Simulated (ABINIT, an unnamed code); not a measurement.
# TaC (Fm-3m): phonons and their coupling to the electrons, part 5 of 6

Wanted: the coupling constant λ of TaC (Fm-3m) at ambient pressure.

ABINIT 10.8.3; DFT PBE, scalar-relativistic, plane waves, PseudoDojo norm-conserving pseudopotentials.

So far, electron-phonon coupling constant: step 10 (electron-phonon sums) 0.860. Also logarithmic mean frequency weighted by the coupling (K): step 10 243. The relaxed cell has a = 4.475 Å (conventional setting).

The database entry behind the starting cell differs from later determinations by our own check (0.1 to 0.3 % short, probably kX units), so it need not match the best structure at ambient conditions.

## (11) Coupling on the Fermi surface

The same sum with Gaussians of 0.14 eV shows how far λ hangs on the way of summing.

File eph.abi:

```
# electron-phonon driver
optdriver 7
eph_task 1
getwfk_filepath "nscfo_WFK"
getddb_filepath "all_DDB"
getdvdb_filepath "all_DVDB"
ddb_ngqpt 4 4 4
eph_intmeth 1
eph_fsmear 0.005
eph_fsewin 0.15
symdynmat 0
dipdip 0
dipquad 0
quadquad 0
ph_ngqpt 12 12 12
ph_nqshift 1
ph_qshift 0.0 0.0 0.0
ph_intmeth 1
ph_smear 3.0 meV
ph_ndivsm 8
ph_nqpath 3
ph_qpath 
    0.0 0.0 0.0
    0.5 0.0 0.5
    0.625 0.25 0.625
prtphdos 0

# basis, mesh and filling
ecut 37.0
ngkpt 24 24 24
nshiftk 1
shiftk 0.0 0.0 0.0
istwfk *1
occopt 7
tsmear 0.01
nband 15
nstep 100
diemac 1000000.0
prtebands 0
prtgsr 0

# cell and atoms
acell 3*1.0 Angstrom
rprim 
    0.0 2.237488551 2.237488551
    2.237488551 0.0 2.237488551
    2.237488551 2.237488551 0.0
ntypat 2
znucl 73 6
natom 2
typat 1 2
xred 
    0.0 0.0 0.0
    0.5 0.5 0.5
pp_dirpath "./pseudo"
pseudos "Ta.upf, C.upf"
```

Launch:

```sh
$ OMP_NUM_THREADS=1 mpirun -n 16 abinit eph.abi > eph.log
```

eph.abo, the main output file:

```text
[banners, grids, parts of the stress and lines that vanish by symmetry left out]
- input  file    -> eph.abi
- output file    -> eph.abo
- root for input  files -> ephi
- root for output files -> epho

 Symmetries : space group Fm -3 m (#225); Bravais cF (face-center cubic)
================================================================================
 Values of the parameters that define the memory need of the present run
     intxc =       0    ionmov =       0      iscf =       7    lmnmax =       8
     lnmax =       8     mgfft =      36  mpssoang =       4    mqgrid =    3001
     natom =       2  nloc_mem =       1    nspden =       1   nspinor =       1
    nsppol =       1      nsym =      48    n1xccc =    2501    ntypat =       2
    occopt =       7   xclevel =       2
-    mband =          15        mffmem =           1         mkmem =          26
       mpw =        1660          nfft =       46656          nkpt =         413
================================================================================
================================================================================

--------------------------------------------------------------------------------
------------- Echo of variables that govern the present computation ------------
--------------------------------------------------------------------------------
-
- outvars: echo of selected default values
-   iomode0 =  0 , fftalg0 =312 , wfoptalg0 =  0
-
- outvars: echo of global parameters not present in the input file
-  max_nthreads =    1
-
 -outvars: echo values of preprocessed input variables --------
            acell      1.8897261259E+00  1.8897261259E+00  1.8897261259E+00 Bohr
              amu      1.80947900E+02  1.20110000E+01
        ddb_ngqpt        4    4    4
           dipdip           0
          dipquad           0
             ecut      3.70000000E+01 Hartree
       eph_fsewin      1.50000000E-01 Hartree
       eph_fsmear      5.00000000E-03 Hartree
      eph_intmeth           1
-          fftalg         312
           istwfk        1    0    0    0    0    0    0    0    0    0
                         0    0    1    0    0    0    0    0    0    0
                         0    0    0    0    0    0    0    0    0    0
                         0    0    0    0    0    0    0    0    0    0
                         0    0    0    0    0    0    0    0    0    0
                       outvar_i_n : Printing only first  50 k-points.
              ixc     -101130
              kpt      0.00000000E+00  0.00000000E+00  0.00000000E+00
                       4.16666667E-02  0.00000000E+00  0.00000000E+00
                       8.33333333E-02  0.00000000E+00  0.00000000E+00
                       1.25000000E-01  0.00000000E+00  0.00000000E+00
                       [...]
                       outvar_i_n : Printing only first  50 k-points.
         kptrlatt       24    0    0      0   24    0      0    0   24
          kptrlen      1.43511244E+02
P           mkmem          26
            natom           2
            nband          15
            ngfft          36      36      36
             nkpt         413
            nstep         100
             nsym          48
           ntypat           2
              occ      2.000000  2.000000  2.000000  2.000000  2.000000  2.000000
                       2.000000  2.000000  1.000000  0.000000  0.000000  0.000000
                       0.000000  0.000000  0.000000
                       2.000000  2.000000  2.000000  2.000000  2.000000  2.000000
                       [...]
                       prtocc : prtvol=0, do not print more k-points.
           occopt           7
        optdriver           7
       ph_intmeth        1
        ph_ndivsm           8
         ph_ngqpt       12   12   12
        ph_nqpath           3
         ph_smear      1.10247967E-04 Hartree
        prtebands           0
           prtgsr           0
         prtphdos           0
         quadquad           0
            rprim      0.0000000000E+00  2.2374885510E+00  2.2374885510E+00
                       2.2374885510E+00  0.0000000000E+00  2.2374885510E+00
                       2.2374885510E+00  2.2374885510E+00  0.0000000000E+00
          spgroup         225
        symdynmat        0
           symrel      1  0  0   0  1  0   0  0  1      -1  0  0   0 -1  0   0  0 -1
                       0 -1  1   0 -1  0   1 -1  0       0  1 -1   0  1  0  -1  1  0
                      -1  0  0  -1  0  1  -1  1  0       1  0  0   1  0 -1   1 -1  0
                       0  1 -1   1  0 -1   0  0 -1       0 -1  1  -1  0  1   0  0  1
                       [...]
            typat      1  2
              wtk        0.00007    0.00058    0.00058    0.00058    0.00058    0.00058
                         0.00058    0.00058    0.00058    0.00058    0.00058    0.00058
                         0.00029    0.00043    0.00174    0.00174    0.00174    0.00174
                         0.00174    0.00174    0.00174    0.00174    0.00174    0.00174
                       [...]
                       outvars : Printing only first  50 k-points.
           xangst      0.0000000000E+00  0.0000000000E+00  0.0000000000E+00
                       2.2374885510E+00  2.2374885510E+00  2.2374885510E+00
            xcart      0.0000000000E+00  0.0000000000E+00  0.0000000000E+00
                       4.2282405712E+00  4.2282405712E+00  4.2282405712E+00
             xred      0.0000000000E+00  0.0000000000E+00  0.0000000000E+00
                       5.0000000000E-01  5.0000000000E-01  5.0000000000E-01
            znucl       73.00000    6.00000

================================================================================

 chkinp: Checking input parameters for consistency.

================================================================================
== DATASET  1 ==================================================================
-   mpi_nproc: 16, omp_nthreads: 1 (-1 if OMP is not activated)

--- !DatasetInfo
iteration_state: {dtset: 1, }
dimensions: {natom: 2, nkpt: 413, mband: 15, nsppol: 1, nspinor: 1, nspden: 1, mpw: 1660, }
cutoff_energies: {ecut:  37.0, pawecutdg:  -1.0, }
electrons: {nelect:   1.70000000E+01, charge:   0.00000000E+00, occopt:   7.00000000E+00, tsmear:   1.00000000E-02, }
meta: {optdriver: 7, eph_task: 1, }
...

 mkfilename: getwfk from: nscfo_WFK

 mkfilename: getddb from: all_DDB

 mkfilename: getdvdb from: all_DVDB

- Reading GS states from WFK file: nscfo_WFK
- Reading DDB from file: all_DDB
- Reading DVDB from file: all_DVDB

  ==== Info on the Cryst% object ====
 Real(R)+Recip(G) space primitive vectors, cartesian coordinates (Bohr,Bohr^-1):
 R(1)=  0.0000000  4.2282406  4.2282406  G(1)= -0.1182525  0.1182525  0.1182525
 R(2)=  4.2282406  0.0000000  4.2282406  G(2)=  0.1182525 -0.1182525  0.1182525
 R(3)=  4.2282406  4.2282406  0.0000000  G(3)=  0.1182525  0.1182525 -0.1182525
 Unit cell volume ucvol=  1.5118512E+02 bohr^3
 Angles (23,13,12)=  6.00000000E+01  6.00000000E+01  6.00000000E+01 degrees
 Time-reversal symmetry is present
 Reduced atomic positions [iatom, xred, symbol]:
    1)    0.0000000  0.0000000  0.0000000  Ta
    2)    0.5000000  0.5000000  0.5000000   C

 DDB file with 8 blocks has been read.
- Cannot find dielectric tensor and Born effective charges in DDB file: all_DDB
 Values initialized with zeros.
- Cannot find quadrupole tensor in DDB file: all_DDB
 Values initialized with zeros.
       Homogeneous q point set in the B.Z.
 Grid q points  :       64
  1)   0.00000000E+00  0.00000000E+00  0.00000000E+00
  2)   2.50000000E-01  0.00000000E+00  0.00000000E+00
  3)   5.00000000E-01  0.00000000E+00  0.00000000E+00
  4)  -2.50000000E-01  0.00000000E+00  0.00000000E+00
  5)   0.00000000E+00  2.50000000E-01  0.00000000E+00
  6)   2.50000000E-01  2.50000000E-01  0.00000000E+00
  7)   5.00000000E-01  2.50000000E-01  0.00000000E+00
  8)  -2.50000000E-01  2.50000000E-01  0.00000000E+00
  9)   0.00000000E+00  5.00000000E-01  0.00000000E+00
 10)   2.50000000E-01  5.00000000E-01  0.00000000E+00
 11)   5.00000000E-01  5.00000000E-01  0.00000000E+00
 12)  -2.50000000E-01  5.00000000E-01  0.00000000E+00
 13)   0.00000000E+00 -2.50000000E-01  0.00000000E+00
 14)   2.50000000E-01 -2.50000000E-01  0.00000000E+00
[...]
58)   2.50000000E-01  5.00000000E-01 -2.50000000E-01
 59)   5.00000000E-01  5.00000000E-01 -2.50000000E-01
 60)  -2.50000000E-01  5.00000000E-01 -2.50000000E-01
 61)   0.00000000E+00 -2.50000000E-01 -2.50000000E-01
 62)   2.50000000E-01 -2.50000000E-01 -2.50000000E-01
 63)   5.00000000E-01 -2.50000000E-01 -2.50000000E-01
 64)  -2.50000000E-01 -2.50000000E-01 -2.50000000E-01

 The interatomic forces have been obtained

--- Pseudopotential description ------------------------------------------------
- pspini: atom type   1  psp file is ./pseudo/Ta.upf

- pspini: atom type   2  psp file is ./pseudo/C.upf

   4.41993434E+02                                ecore*ucvol(ha*bohr**3)
--------------------------------------------------------------------------------

 Linear tetrahedron method.
 Mesh step:  10.0 (meV) with npts: 9161
 From emin: -59.3 to emax:  32.3 (eV)
 Number of k-points in the IBZ: 413
 Fermi level:   1.49384240E+01 (eV)
 Total electron DOS at Fermi level in states/eV:   6.33264749E-01
 Total number of electrons at eF:   17.0

- Writing electron DOS to file: epho_EDOS

 ==== Fermi surface info ====
 FS integration done with gaussian method and broadening:  0.1 (meV)
 Total number of k-points in the full mesh: 13824
 For spin: 1
    Number of BZ k-points close to the Fermi surface: 13824 [100.0 %]
    Maximum number of bands crossing the Fermi level: 8
    min band: 6
    Max band: 13

 q-point =    0.000000E+00    0.000000E+00    0.000000E+00
 Mode number    Frequency (Ha)  Linewidth (Ha)  Lambda(q,n)
    1        0.000000E+00    0.000000E+00    0.000000E+00
    2        0.000000E+00    0.000000E+00    0.000000E+00
    3        0.000000E+00    0.000000E+00    0.000000E+00
    4        2.464894E-03    3.477864E-07    1.057378E-03
    5        2.464894E-03    3.477864E-07    1.057378E-03
    6        2.464894E-03    3.477864E-07    1.057378E-03

 q-point =    2.500000E-01    0.000000E+00    0.000000E+00
 Mode number    Frequency (Ha)  Linewidth (Ha)  Lambda(q,n)
    1        4.658444E-04    9.643684E-07    8.208719E-02
    2        4.658444E-04    9.643665E-07    8.208703E-02
    3        7.281289E-04    3.220322E-06    1.122010E-01
    4        2.639478E-03    2.365699E-05    6.272454E-02
    5        2.639478E-03    2.365703E-05    6.272462E-02
    6        2.831006E-03    2.331012E-05    5.372509E-02

 q-point =    5.000000E-01    0.000000E+00    0.000000E+00
 Mode number    Frequency (Ha)  Linewidth (Ha)  Lambda(q,n)
    1        3.787683E-04    4.531522E-06    5.834599E-01
    2        3.787683E-04    4.531521E-06    5.834598E-01
[...]
q-point =    2.500000E-01    2.500000E-01    0.000000E+00
 Mode number    Frequency (Ha)  Linewidth (Ha)  Lambda(q,n)
[...]
q-point =    5.000000E-01    2.500000E-01    0.000000E+00
 Mode number    Frequency (Ha)  Linewidth (Ha)  Lambda(q,n)
[...]
q-point =   -2.500000E-01    2.500000E-01    0.000000E+00
 Mode number    Frequency (Ha)  Linewidth (Ha)  Lambda(q,n)
[...]
q-point =    5.000000E-01    5.000000E-01    0.000000E+00
 Mode number    Frequency (Ha)  Linewidth (Ha)  Lambda(q,n)
[...]
6        2.774328E-03    2.862313E-05    6.869348E-02

 q-point =   -2.500000E-01    5.000000E-01    2.500000E-01
 Mode number    Frequency (Ha)  Linewidth (Ha)  Lambda(q,n)
    1        5.598103E-04    6.049695E-06    3.565874E-01
    2        7.291399E-04    1.147971E-06    3.988628E-02
    3        7.291399E-04    1.147976E-06    3.988643E-02
    4        2.641495E-03    3.077627E-05    8.147613E-02
    5        2.641495E-03    3.077649E-05    8.147671E-02
    6        2.773335E-03    3.849561E-05    9.245293E-02

 lambda=   0.7742

== END DATASET(S) ==============================================================
================================================================================

 -outvars: echo values of variables after computation
            acell      1.8897261259E+00  1.8897261259E+00  1.8897261259E+00 Bohr
           etotal      0.0000000000E+00
            fcart      0.0000000000E+00  0.0000000000E+00  0.0000000000E+00
           strten      0.0000000000E+00  0.0000000000E+00  0.0000000000E+00
================================================================================
```

Numbers from this step:

```
electron-phonon coupling constant                   : 0.7742
logarithmic mean frequency weighted by the coupling : 256.3 K
```

Couplings of single modes at the solved wavevectors; frequencies and widths converted from Hartree. Mode couplings, the first 40 of 45 rows:

```csv
q (fractions),mode,frequency (cm⁻¹),lambda,linewidth (GHz)
0 0 0,4,541,0.0011,2.29
0 0 0,5,541,0.0011,2.29
0 0 0,6,541,0.0011,2.29
0.25 0 0,1,102.2,0.0821,6.35
0.25 0 0,2,102.2,0.0821,6.35
0.25 0 0,3,159.8,0.1122,21.19
0.25 0 0,4,579.3,0.0627,155.7
0.25 0 0,5,579.3,0.0627,155.7
0.25 0 0,6,621.3,0.0537,153.4
0.5 0 0,1,83.1,0.5835,29.82
0.5 0 0,2,83.1,0.5835,29.82
0.5 0 0,3,124,1.051,119.5
0.5 0 0,4,611.8,0.0363,100.4
0.5 0 0,5,611.8,0.0363,100.4
0.5 0 0,6,663.9,0.0782,254.9
0.25 0.25 0,1,114.2,0.0551,5.32
0.25 0.25 0,2,114.2,0.0551,5.32
0.25 0.25 0,3,142.1,0.3016,45.06
0.25 0.25 0,4,548.8,0.0486,108.3
0.25 0.25 0,5,548.8,0.0486,108.3
0.25 0.25 0,6,638.2,0.0805,242.6
0.5 0.25 0,1,129.2,0.0963,11.9
0.5 0.25 0,2,134.8,0.0457,6.14
0.5 0.25 0,3,162.1,0.0999,19.4
0.5 0.25 0,4,595.7,0.0592,155.2
0.5 0.25 0,5,599.6,0.0442,117.5
0.5 0.25 0,6,619.4,0.0651,184.7
-0.25 0.25 0,1,94.9,0.3528,23.52
-0.25 0.25 0,2,135.7,0.8724,118.8
-0.25 0.25 0,3,143.3,0.0348,5.29
-0.25 0.25 0,4,554.7,0.0608,138.4
-0.25 0.25 0,5,608.2,0.065,177.8
-0.25 0.25 0,6,644.2,0.0949,291.2
0.5 0.5 0,1,147,0.0686,10.96
0.5 0.5 0,2,147,0.0686,10.96
0.5 0.5 0,3,169.8,0.0651,13.87
0.5 0.5 0,4,573.4,0.0515,125.2
0.5 0.5 0,5,573.4,0.0515,125.2
0.5 0.5 0,6,608.9,0.0687,188.3
-0.25 0.5 0.25,1,122.9,0.3566,39.81
```

The run also writes an interpolated α²F; it is smeared by 3 meV, which distorts soft spectra, and is not used here.

λ sums to 0.77 on the q mesh, where the acoustic modes at Γ count as zero, against 0.86 by tetrahedra; the strongest single coupling, 1.1, is that of mode 3 at q = (0.5 0 0).

## (12) Electron-phonon sums

The same sum with Gaussians of 0.27 eV shows how far λ hangs on the way of summing.

Edit eph.abi of step 11 so:

```diff
@@ -8,3 +8,3 @@
 eph_intmeth 1
-eph_fsmear 0.005
+eph_fsmear 0.01
 eph_fsewin 0.15
```

eph.abo, the main output file:

```text
[banners, grids, parts of the stress and lines that vanish by symmetry left out]
- input  file    -> eph.abi
- output file    -> eph.abo
- root for input  files -> ephi
[...]
Symmetries : space group Fm -3 m (#225); Bravais cF (face-center cubic)
[...]
mpw =        1660          nfft =       46656          nkpt =         413
[...]
== DATASET  1 ==================================================================
[...]
cutoff_energies: {ecut:  37.0, pawecutdg:  -1.0, }
[...]
Total number of k-points in the full mesh: 13824
[...]
lambda=   0.7676
[...]
fcart      0.0000000000E+00  0.0000000000E+00  0.0000000000E+00
           strten      0.0000000000E+00  0.0000000000E+00  0.0000000000E+00
================================================================================

[key lines of the parts left out:]
Fermi level:   1.49384240E+01 (eV)
```

Read from the output:

```
electron-phonon coupling constant                   : 0.7676
logarithmic mean frequency weighted by the coupling : 250.7 K
```

Couplings of single modes at the solved wavevectors; frequencies and widths converted from Hartree. Mode couplings, the first 40 of 45 rows:

```csv
q (fractions),mode,frequency (cm⁻¹),lambda,linewidth (GHz)
0 0 0,4,541,0.0048,10.35
0 0 0,5,541,0.0048,10.35
0 0 0,6,541,0.0048,10.35
0.25 0 0,1,102.2,0.0863,6.67
0.25 0 0,2,102.2,0.0863,6.67
0.25 0 0,3,159.8,0.0791,14.93
0.25 0 0,4,579.3,0.071,176.2
0.25 0 0,5,579.3,0.071,176.2
0.25 0 0,6,621.3,0.041,117.1
0.5 0 0,1,83.1,0.5994,30.63
0.5 0 0,2,83.1,0.5994,30.63
0.5 0 0,3,124,1.039,118.1
0.5 0 0,4,611.8,0.035,96.81
0.5 0 0,5,611.8,0.035,96.81
0.5 0 0,6,663.9,0.0711,231.7
0.25 0.25 0,1,114.2,0.0501,4.83
0.25 0.25 0,2,114.2,0.0501,4.83
0.25 0.25 0,3,142.1,0.2374,35.47
0.25 0.25 0,4,548.8,0.0412,91.82
0.25 0.25 0,5,548.8,0.0412,91.82
0.25 0.25 0,6,638.2,0.065,195.7
0.5 0.25 0,1,129.2,0.1013,12.52
0.5 0.25 0,2,134.8,0.0832,11.18
0.5 0.25 0,3,162.1,0.1286,24.98
0.5 0.25 0,4,595.7,0.057,149.5
0.5 0.25 0,5,599.6,0.0476,126.4
0.5 0.25 0,6,619.4,0.0617,175
-0.25 0.25 0,1,94.9,0.3895,25.96
-0.25 0.25 0,2,135.7,0.6807,92.69
-0.25 0.25 0,3,143.3,0.0394,5.98
-0.25 0.25 0,4,554.7,0.0595,135.3
-0.25 0.25 0,5,608.2,0.0702,191.9
-0.25 0.25 0,6,644.2,0.077,236.3
0.5 0.5 0,1,147,0.0583,9.31
0.5 0.5 0,2,147,0.0583,9.31
0.5 0.5 0,3,169.8,0.0387,8.25
0.5 0.5 0,4,573.4,0.0387,94.09
0.5 0.5 0,5,573.4,0.0387,94.09
0.5 0.5 0,6,608.9,0.0473,129.6
-0.25 0.5 0.25,1,122.9,0.5195,57.99
```

The run also writes an interpolated α²F; it is smeared by 3 meV, which distorts soft spectra, and is not used here.

λ sums to 0.77 on the q mesh, where the acoustic modes at Γ count as zero, against 0.86 by tetrahedra; the strongest single coupling, 1.0, is that of mode 3 at q = (0.5 0 0).

## (13) The ways of summing compared

On a dense enough mesh, tetrahedra and narrow Gaussians give the same coupling.

λ by way of summing:

```csv
Fermi-surface sums,lambda (q mesh),ω_log (K)
tetrahedra,0.8599,243.1
Gaussian 0.005 Ha,0.7742,256.3
Gaussian 0.01 Ha,0.7676,250.7
```

On the q mesh λ spans 0.77 to 0.86, so the totals agree within 12 %; the q mesh is not tested by this.

## (14) Transition temperature

The McMillan formula in Allen and Dynes' form turns λ and ω_log into an estimate; the Coulomb term μ* isn't computed, so a range is typed.

From lambda and omega_log of the tetrahedron sum on the q mesh; mu* is typed. Tc by μ*:

```csv
mu*,Tc (K)
0.1,13.1
0.13,10.8
0.16,8.7
```

With λ = 0.86 (the sum on the mesh) the estimate falls from 13 to 8.7 K over the range of μ*; Tc hangs exponentially on λ, whose q mesh was not tested.

[end of part 5 of 6]

[Host names and launcher messages were left out of these logs when they were recorded.]

[Logs are printed without paths, hosts, clocks, repeated set-up lines and the standing remarks that a program may print on its own settings, such as how far it seeks lower states.]

[Hosts, paths, dates, database ids (printed as entryN), source tags and the programs' standing remarks are cut or masked in the printed files.]
